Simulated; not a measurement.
# V_Li-Cl_F (−2) in a 54-atom cell of LiF (Fm-3m)

Wanted: the geometry of V_Li-Cl_F at charge −2 in LiF (Fm-3m), and the states that it brings. We take a cell of 54 host atoms with 1 site emptied and Cl put on another atom's site.

Program: an electronic-structure code. Level of theory: plane-wave PAW DFT, PBEsol; relaxation and single points of a defect supercell at fixed charge in a uniform background. Results are calculated unless marked as measured.

### 1. The starting structure

The cell holds 53 atoms: 26 Li, 26 F and 1 Cl. Cell: a = 8.499 Å, b = 8.499 Å, c = 8.499 Å, α = 60.0°, β = 60.0°, γ = 60.0°. It derives from LiF (space group Fm-3m). Nearest the centre at fractional (0.583, 0.583, 0.417): Cl28 at 1.00 Å, Li33 at 2.24 Å, Li45 at 2.24 Å, F32 at 2.24 Å, F44 at 2.24 Å, Li35 at 2.24 Å, Li47 at 2.24 Å, F46 at 2.24 Å. The cell carries charge −2.

As a file:

```xyz
53
Lattice="0.0000 6.0099 6.0099 6.0099 0.0000 6.0099 6.0099 6.0099 0.0000" Properties=species:S:1:pos:R:3 pbc="T T T"
Li    0.0000    0.0000    0.0000
F     2.0033    2.0033    2.0033
Li    2.0033    2.0033    0.0000
F     4.0066    4.0066    2.0033
Li    4.0066    4.0066    0.0000
F     6.0099    6.0099    2.0033
Li    2.0033    0.0000    2.0033
F     4.0066    2.0033    4.0066
Li    4.0066    2.0033    2.0033
F     6.0099    4.0066    4.0066
Li    6.0099    4.0066    2.0033
F     8.0132    6.0099    4.0066
Li    4.0066    0.0000    4.0066
F     6.0099    2.0033    6.0099
Li    6.0099    2.0033    4.0066
F     8.0132    4.0066    6.0099
Li    8.0132    4.0066    4.0066
F    10.0165    6.0099    6.0099
Li    0.0000    2.0033    2.0033
F     2.0033    4.0066    4.0066
Li    2.0033    4.0066    2.0033
F     4.0066    6.0099    4.0066
Li    4.0066    6.0099    2.0033
F     6.0099    8.0132    4.0066
Li    2.0033    2.0033    4.0066
F     4.0066    4.0066    6.0099
Li    4.0066    4.0066    4.0066
Cl    6.0099    6.0099    6.0099
Li    6.0099    6.0099    4.0066
F     8.0132    8.0132    6.0099
Li    4.0066    2.0033    6.0099
F     6.0099    4.0066    8.0132
Li    6.0099    4.0066    6.0099
F     8.0132    6.0099    8.0132
Li    8.0132    6.0099    6.0099
F    10.0165    8.0132    8.0132
Li    0.0000    4.0066    4.0066
F     2.0033    6.0099    6.0099
Li    2.0033    6.0099    4.0066
F     4.0066    8.0132    6.0099
Li    4.0066    8.0132    4.0066
F     6.0099   10.0165    6.0099
Li    2.0033    4.0066    6.0099
F     4.0066    6.0099    8.0132
Li    4.0066    6.0099    6.0099
F     6.0099    8.0132    8.0132
Li    6.0099    8.0132    6.0099
F     8.0132   10.0165    8.0132
Li    4.0066    4.0066    8.0132
F     6.0099    6.0099   10.0165
F     8.0132    8.0132   10.0165
Li    8.0132    8.0132    8.0132
F    10.0165   10.0165   10.0165
```

Screening for the image-charge correction: ε∞ = 2.09, ε0 = 9.46, from a response run on this crystal (DFPT, PBEsol) at that run's own cell.

The cell's shortest repeat is 8.5 Å.

The total moment is held at 1 μB.

### 2. Relaxation, PBEsol

Each atom starts 0.05 Å or so off its site in a random direction: a symmetric start keeps its symmetry, and would miss off-centre moves and Jahn–Teller distortions. Forces are taken at one point at (¼, ¼, ¼). The cell holds 2 electrons more than the neutral one, with a uniform background that keeps it neutral on the whole. The electron count is odd, so at least one spin is unpaired; this run locks the moment at 1 μB.

The input, qm2_M1.relax/input.yaml:

```yaml
crystal:
  lattice:
    - [0.0, 2.00329385, 2.00329385]
    - [2.00329385, 0.0, 2.00329385]
    - [2.00329385, 2.00329385, 0.0]
  atoms:
    - { symbol: Li, position: [0.0, 0.0, 0.0] }
    - { symbol: F, position: [0.5, 0.5, 0.5] }
  supercell: [3, 3, 3]
  defects: [{ vacancy: 50 }, { substitution: { at: 27, symbol: Cl } }]
total_charge: -2
basis:
  ecutwfc: 420
  xc_grid: 2
hamiltonian:
  xc: pbesol
  pseudopotentials: { kind: paw, paw: { folder: soft_1 }, xc_functional: pbe }
kpoints:
  mp_grid: { grid: [1, 1, 1], shift: [0.25, 0.25, 0.25] }
magnetization:
  spin_polarized: true
  initial_magnetization: 1
  spin_locking: { lock_magnetization: hard }
scf:
  occupations: { method: fixed }
  max_iter: 60
output:
  forces: true
  charged_corrections:
    epsilon: 2.09
    static_epsilon: 9.46
    defect_position: [0.583333, 0.583333, 0.416667]
relax:
  f_tol: 0.02
  max_steps: 80
  random_displacement: { amplitude: 0.05, seed: 457 }
checkpoint:
  write: "../qm2_M1.relax.run"
  compress: false
  write_wavefunctions: true
  write_every: 100000
```

Started as:

```sh
$ dft run input.yaml --threads 4 --pin off --max-ram 7536MiB --backend cpu --events-out ev --progress --plain --runs-dir out
```

Numbers of over 12 decimals in the logs are rounded to 6 here.

What it wrote:

```text
[... repeated set-up lines and file paths are left out, and long positions are rounded to six places ...]
Engine: dft, aarch64-unknown-linux-gnu
Pseudopotentials: kind: paw
Pseudopotential: Li, paw, valence charge 3, recommended cutoff 420 eV (normal), soft_1/Li.paw
Pseudopotential: F, paw, valence charge 7, recommended cutoff 420 eV (normal), soft_1/F.paw
Pseudopotential: Cl, paw, valence charge 7, recommended cutoff 420 eV (normal), soft_1/Cl.paw
Functional definition: PBEsol
  exchange = pbesol_x
  correlation = pbesol_c
Crystal: 53 atoms, lattice volume = 434.138 Å³
Basis set: ecut = 420 eV, 8441 PW (Γ), exchange–correlation on 120×120×120 points (8 copies of the dense FFT grid, shifted against one another)
Bands: 188, of which v1, the nominal top of the filled ones, is band 135 counted from 1 (134 counted from 0)
Symmetry: 1 space group operations
k-points: 1
Non-local potential: Li, projectors of the file, l = 0: 3, l = 1: 2, l = 2: 1
Non-local potential: F, projectors of the file, l = 0: 2, l = 1: 2, l = 2: 1
Non-local potential: Cl, projectors of the file, l = 0: 2, l = 1: 2, l = 2: 1
PAW form: soft (Blöchl's): semilocal exchange-correlation on the pseudo side does not see the compensation charge
PAW frozen core: F, regenerated for the run's functional, and the local potential with it (the file was generated under x = pbe(κ = 0.804, μ = 0.219515), c = pbe(β = 0.066725))
PAW frozen core: Cl, regenerated for the run's functional, and the local potential with it (the file was generated under x = pbe(κ = 0.804, μ = 0.219515), c = pbe(β = 0.066725))
PAW one-centre angular grid: Li, 110 points (default); XC on 64 Gauss nodes
PAW one-centre angular grid: F, 110 points (default); XC on 64 Gauss nodes
PAW one-centre angular grid: Cl, 110 points (default); XC on 64 Gauss nodes
Initial density: superposition of atomic densities (chi_scale 0.1, normalization cell, long waves kept (reshape's long-wave potential 0.17 eV rms))
Starting moments: Σ|m| = 1 μB on 53 of 53 sites
Initial wavefunctions: pseudopotential atomic-orbital guess
Functional: x = pbesol(κ = 0.804, μ = 0.123457), c = pbesol(β = 0.046)
SCF iter   1: F=—  HF=-27215.823894 eV  |F-HF|=—  |Δ(HF+E_count)|=         —  Δρ=3.96e-2 (↑3.79e-2 ↓3.96e-2)  dr2=1.88e1  dr2_m=2.19e-2  M=1.000 μB ∫|m|=1.001 μB  β_m=0.30  ethr=3.10e-3  ⟨swp⟩=5.0  Hψ=1206  notcnv=0  defer=100
preconditioner: auto → Resta (q_TF=auto, 2.519 Å⁻¹)  ε∞=3.4  [insulator: Δε(μ)=0.486 eV  Ē_g=14.669 eV  n_scr=112 (ndim 8)  ℏωp=22.8 eV  f_vac=0.000  ε∞_Penn≈3.4]
spin=Collinear: Resta preconditioning applied to the charge; magnetization (m = ρ↑ − ρ↓) channel mixes plain (no charge-response kernel on spin).
SCF iter   2: F=—  HF=-27213.279997 eV  |F-HF|=—  |Δ(HF+E_count)|=    2.54e0  Δρ=2.23e-2 (↑2.03e-2 ↓2.23e-2)  dr2=6.12e0  dr2_m=1.17e-2  M=1.000 μB ∫|m|=1.004 μB  β_m=0.46  ethr=3.10e-3  ⟨swp⟩=3.0  Hψ=507  notcnv=0  defer=95
SCF iter   3: F=—  HF=-27213.472458 eV  |F-HF|=—  |Δ(HF+E_count)|=   1.92e-1  Δρ=9.27e-3 (↑8.22e-3 ↓9.27e-3)  dr2=1.06e0  dr2_m=2.30e-3  M=1.000 μB ∫|m|=1.021 μB  β_m=0.65  ethr=2.27e-3  ⟨swp⟩=3.5  Hψ=493  notcnv=0  defer=98
SCF iter   4: F=—  HF=-27213.467453 eV  |F-HF|=—  |Δ(HF+E_count)|=   5.00e-3  Δρ=1.40e-3 (↑1.40e-3 ↓1.37e-3)  dr2=2.66e-2  dr2_m=1.06e-4  M=1.000 μB ∫|m|=1.032 μB  β_m=0.78  ethr=3.95e-4  ⟨swp⟩=3.5  Hψ=560  notcnv=0  defer=103
SCF iter   5: F=—  HF=-27213.479142 eV  |F-HF|=—  |Δ(HF+E_count)|=   1.17e-2  Δρ=7.71e-4 (↑7.63e-4 ↓7.71e-4)  dr2=6.05e-3  dr2_m=5.63e-6  M=1.000 μB ∫|m|=1.032 μB  β_m=0.72  ethr=9.88e-6  ⟨swp⟩=3.0  Hψ=520  notcnv=0  defer=103
SCF iter   6: F=—  HF=-27213.479481 eV  |F-HF|=—  |Δ(HF+E_count)|=   3.40e-4  Δρ=2.20e-4 (↑2.20e-4 ↓2.15e-4)  dr2=5.19e-4  dr2_m=1.12e-6  M=1.000 μB ∫|m|=1.032 μB  β_m=0.75  ethr=2.25e-6  ⟨swp⟩=2.0  Hψ=510  notcnv=0  defer=103
SCF iter   7: F=—  HF=-27213.479670 eV  |F-HF|=—  |Δ(HF+E_count)|=   1.88e-4  Δρ=4.04e-5 (↑4.02e-5 ↓4.04e-5)  dr2=3.44e-5  dr2_m=6.68e-8  M=1.000 μB ∫|m|=1.032 μB  β_m=0.87  ethr=1.93e-7  ⟨swp⟩=2.0  Hψ=461  notcnv=0  defer=103
SCF iter   8: F=-27213.479698 eV  HF=-27213.479698 eV  |F-HF|=2.58e-7  |Δ(HF+E_count)|=   2.86e-5  Δρ=1.23e-5 (↑1.23e-5 ↓1.20e-5)  dr2=2.23e-6  dr2_m=1.49e-9  M=1.000 μB ∫|m|=1.031 μB  ethr=3.72e-9  ⟨swp⟩=4.0  Hψ=940  notcnv=0
SCF 1 converged in 8 iterations: F = -27213.479698 eV  dr2 = 2.23e-6
  greatest PAW one-centre occupation: 1.000 electrons in one spin orbital (limit 2), on the Li atom at site 34 (counted from 0), in its partial waves of l = 0
relax step   1: F+E_penalty+E_count = -27213.47969847 eV  Δ(F+E_penalty+E_count) = +0.000e0 eV  max|allowed force component| = 2.227e0 eV/Å  Δτ_max = 0.0000 Å  (8 SCF iters, dr2 threshold 1.00e-5 eV, accepted)
[... the SCF cycles and remarks between the steps are left out from here to the last step ...]
relax step   2: F+E_penalty+E_count = -27214.41812257 eV  Δ(F+E_penalty+E_count) = -9.384e-1 eV  max|allowed force component| = 1.517e0 eV/Å  Δτ_max = 0.0950 Å  (5 SCF iters, dr2 threshold 1.00e-4 eV, accepted)
relax step   3: F+E_penalty+E_count = -27215.17655728 eV  Δ(F+E_penalty+E_count) = -7.584e-1 eV  max|allowed force component| = 9.689e-2 eV/Å  Δτ_max = 0.1600 Å  (6 SCF iters, dr2 threshold 1.00e-4 eV, accepted)
relax step   4: F+E_penalty+E_count = -27215.18848541 eV  Δ(F+E_penalty+E_count) = -1.193e-2 eV  max|allowed force component| = 3.054e-2 eV/Å  Δτ_max = 0.0476 Å  (6 SCF iters, dr2 threshold 5.87e-7 eV, accepted)
SCF iter   1: F=—  HF=-27215.188384 eV  |F-HF|=—  |Δ(HF+E_count)|=         —  Δρ=2.53e-4 (↑2.29e-4 ↓2.53e-4)  dr2=5.26e-4  dr2_m=1.63e-6  M=1.000 μB ∫|m|=1.027 μB  β_m=0.30  ethr=1.50e-6  ⟨swp⟩=5.0  Hψ=716  notcnv=0  defer=103
SCF iter   2: F=—  HF=-27215.188465 eV  |F-HF|=—  |Δ(HF+E_count)|=   8.17e-5  Δρ=1.81e-4 (↑1.63e-4 ↓1.81e-4)  dr2=2.66e-4  dr2_m=8.69e-7  M=1.000 μB ∫|m|=1.027 μB  β_m=0.65  ethr=1.95e-7  ⟨swp⟩=1.0  Hψ=392  notcnv=0  defer=103
SCF iter   3: F=—  HF=-27215.188550 eV  |F-HF|=—  |Δ(HF+E_count)|=   8.45e-5  Δρ=2.24e-5 (↑2.13e-5 ↓2.24e-5)  dr2=7.12e-6  dr2_m=1.10e-8  M=1.000 μB ∫|m|=1.027 μB  β_m=0.64  ethr=9.90e-8  ⟨swp⟩=2.0  Hψ=538  notcnv=0  defer=90
SCF iter   4: F=—  HF=-27215.189114 eV  |F-HF|=—  |Δ(HF+E_count)|=   5.64e-4  Δρ=8.39e-6 (↑8.33e-6 ↓8.39e-6)  dr2=8.79e-7  dr2_m=2.41e-9  M=1.000 μB ∫|m|=1.027 μB  β_m=0.69  ethr=2.65e-9  ⟨swp⟩=2.0  Hψ=503  notcnv=0  defer=90
iter 5 did not close the SCF: its close was put off for a magnetic moment that had not settled (scf_convergence_deferred on its scf_iter line)
SCF iter   5: F=-27215.189114 eV  HF=-27215.189114 eV  |F-HF|=2.59e-8  |Δ(HF+E_count)|=   2.27e-8  Δρ=2.81e-6 (↑2.70e-6 ↓2.81e-6)  dr2=8.71e-8  dr2_m=3.69e-10  M=1.000 μB ∫|m|=1.027 μB  β_m=0.82  ethr=3.72e-11  ⟨swp⟩=2.0  Hψ=1152  notcnv=0
SCF iter   6: F=-27215.189114 eV  HF=-27215.189114 eV  |F-HF|=2.23e-9  |Δ(HF+E_count)|=   4.07e-8  Δρ=7.29e-7 (↑7.25e-7 ↓7.29e-7)  dr2=6.08e-9  dr2_m=1.88e-11  M=1.000 μB ∫|m|=1.027 μB  ethr=3.24e-11  ⟨swp⟩=2.0  Hψ=929  notcnv=0
SCF 5 converged in 6 iterations: F = -27215.189114 eV  dr2 = 6.08e-9
relax step   5: F+E_penalty+E_count = -27215.18911408 eV  Δ(F+E_penalty+E_count) = -6.287e-4 eV  max|allowed force component| = 6.825e-3 eV/Å  Δτ_max = 0.0096 Å  (6 SCF iters, accepted)
NSCF: frozen V_eff on 1 k-points
the band table was solved once a step of the walk had ended and its energy, with any forces and stress, was formed, with the checks that follow a solve (1814 applications of the Hamiltonian). They found nothing against the state; [...]
SCF converged after 6 iterations
Stability checked in part: among states of this total moment the steps that led to this state did not find it unstable. No probe was made; neither looks for a lower state of another moment (fixed_total_moment; see scf.lower_state_search)
Magnetization: 1.0000 μB (135.0000 up, 134.0000 down)
Absolute magnetization: 1.0311 μB (∫|ρ↑−ρ↓|, with the PAW one-centre terms)
Spin contamination: 0.0004 ħ² per cell (⟨S²⟩ above its minimum at these occupations)
Per-site moments (μB) at R_I (Å): [(0.00669142, 0.787901), (0.00379914, 0.820788), (0.0064422, 0.807552), [... 50 left out ...]
Free energy (F): -27215.189114 eV
Harris-Foulkes:  -27215.189114 eV  (|F-HF|=2.23e-9)
Internal energy: -27215.189114 eV  (E = F + TS)
E sigma→0 (E₀):  -27215.189114 eV
Fermi energy:    10.317810 (↑ 10.317810, ↓ 2.632444) eV
--- Per-component energies (eV) ---
  E_band       = -3006.387347
  E_kinetic    = 5801.367137
  E_local      = -17217.303026  (includes V_loc(G=0)·N_el)
  E_nonlocal   = 1808.543960
  E_hartree    = 5979.424775
  E_xc         = -2359.382985
  E_vxc        = -3027.324074  (∫ρ·V_xc dr)
  E_paw        = -6388.675567  (= ΣΔE_a)
  E_vpaw       = -2330.540634  (= ΣTr[D̂ρ^β])
  E_aug_tail   = 0.025525  (compensation charges beyond the density's cutoff)
  E_ewald      = -14840.370874
  E_core_change = 1.181941  (= ΣΔE_core)
  E_smearing   = -0.000000  (= −TS)
  E_closure    = 0.000000  (closes the sum)
  E_deformation_potential = -31.407856  (in the stress; not in F)
  Σ components = -27215.189114   (vs F -27215.189114, Δ=0.00e0)
--- Forces (eV/Å), atoms counted from 1 ---
  atom   1  Li    -0.00044695    -0.00022904     0.00096967
  atom   2  F     -0.00177872    -0.00036215     0.00099123
  [... 23 atoms left out ...]
  atom  26  F      0.00037766     0.00039016    -0.00113374
  [... 1 atom left out ...]
  atom  28  Cl    -0.00245565    -0.00213956     0.00072750
  [... 3 atoms left out ...]
  atom  32  F     -0.00072061     0.00196613     0.00265430
  atom  33  Li     0.00054090     0.00416141    -0.00340615
  atom  34  F     -0.00177584     0.00026031     0.00229372
  atom  35  Li    -0.00682456    -0.00057096    -0.00084820
  [... 8 atoms left out ...]
  atom  44  F      0.00150804    -0.00105023     0.00112230
  atom  45  Li     0.00468675     0.00010667    -0.00227137
  atom  46  F     -0.00030620    -0.00056928     0.00285028
  atom  47  Li    -0.00110659    -0.00567200    -0.00219852
  [... 6 atoms left out ...]
  max |Σ_I F_I| component: 2.95e-5 eV/Å
--- Charged-cell corrections in eV (Makov–Payne, q = -2.000 e, ε = 9.460) ---
  F (periodic)     = -27215.189114  (uncorrected; the corrections below are reported, never added to it)
  E_corr1          = +1.161237  (monopole, q²α_M/2εL)
  F Makov-Payne    = -27214.027877  (F + E_corr1; no measured alignment; for a localised charge, not one spread in a band: unchecked)
  no potential alignment in this run, which stands beside a crystal: run the host's input off dft write-host-input, and read the two finished runs by dft place-levels (neither reads a slab, a wire or a sheet, whose cell leaves a vacuum)
--- Band table (eV) ---
  k-point 0 ↑: bands = ["-39.1992", "-39.1905", "-39.1761", "-39.1717", [... 180 left out ...] "18.1958", "18.2847", "18.3749", "18.4396"]
  k-point 0 ↓: bands = ["-39.1797", "-39.1708", "-39.1564", "-39.1519", [... 180 left out ...] "18.3117", "18.3999", "18.5108", "18.5630"]
--- Relaxed structure (5 steps of the walk, 5 accepted, 0 SCFs on fresh bases) ---
  F+E_penalty+E_count = -27215.18911408 eV   max|allowed force component| = 6.825e-3 eV/Å
  atoms:
    - { symbol: Li, position: [-0.003928, -0.003674, 0.004251] }
    - { symbol: F, position: [0.166842, 0.167124, 0.166018] }
    [... 23 atoms left out ...]
    - { symbol: F, position: [0.499271, 0.499519, 0.159949] }
    [... 1 atom left out ...]
    - { symbol: Cl, position: [0.521456, 0.521733, 0.479256] }
    [... 3 atoms left out ...]
    - { symbol: F, position: [0.485018, 0.851406, 0.149258] }
    - { symbol: Li, position: [0.320286, 0.684090, 0.316215] }
    - { symbol: F, position: [0.485426, 0.851610, 0.514692] }
    - { symbol: Li, position: [0.319818, 0.684222, 0.680354] }
    [... 8 atoms left out ...]
    - { symbol: F, position: [0.851164, 0.485284, 0.149271] }
    - { symbol: Li, position: [0.683879, 0.320466, 0.316284] }
    - { symbol: F, position: [0.851330, 0.485680, 0.514704] }
    - { symbol: Li, position: [0.684031, 0.320217, 0.680264] }
    [... 6 atoms left out ...]
```

The job ended after 33 s (4 threads of Arm Neoverse V2, shared host; peak memory 1.2 GiB; 2 min of CPU time).

The steps of the relaxation:

| step | energy less that of the first step (eV) | largest force component (eV/Å) |
| --- | --- | --- |
| 1 | 0.0000 | 2.2271 |
| 2 | -0.9384 | 1.5170 |
| 3 | -1.6969 | 0.0969 |
| 4 | -1.7088 | 0.0305 |
| 5 | -1.7094 | 0.0068 |

The atoms that moved most (Å, from the sites as typed, ahead of the random displacement, the mean shift of all atoms taken out):

| atom | dx | dy | dz | length |
| --- | --- | --- | --- | --- |
| Cl28 | 0.003 | 0.003 | 0.258 | 0.258 |
| F32 | 0.001 | -0.196 | 0.017 | 0.197 |
| F44 | -0.196 | 0.001 | 0.017 | 0.197 |
| F34 | 0.195 | -0.001 | 0.020 | 0.196 |
| F46 | -0.001 | 0.195 | 0.020 | 0.196 |
| Li35 | 0.185 | -0.001 | 0.023 | 0.186 |
| Li47 | 0.000 | 0.184 | 0.024 | 0.186 |
| Li33 | -0.001 | -0.183 | 0.025 | 0.185 |

The largest force component ends at 0.0068 eV/Å, within the tolerance of 0.02 eV/Å. The energy fell by 1.71 eV, counted from the randomly displaced start.

Neighbours of the ideal centre at the end:

| atom | distance (Å) |
| --- | --- |
| Cl28 | 0.742 |
| Li45 | 2.391 |
| Li33 | 2.392 |
| Li47 | 2.397 |
| Li35 | 2.399 |
| F44 | 2.422 |
| F32 | 2.423 |
| F46 | 2.426 |
| F34 | 2.428 |

[end of part 1 of 2]

[Logs are printed without paths, hosts, clocks, repeated set-up lines and the standing remarks that a program may print on its own settings, such as how far it seeks lower states.]

[Hosts, paths, dates, database ids (printed as entryN), source tags and the programs' standing remarks are cut or masked in the printed files.]

[A defect's name tells the site on which it was built; relaxed atoms can leave that site.]

[For some hosts the program warned that the k-mesh of the response run may be too coarse for force constants and the static dielectric constant; such warnings are not shown here.]
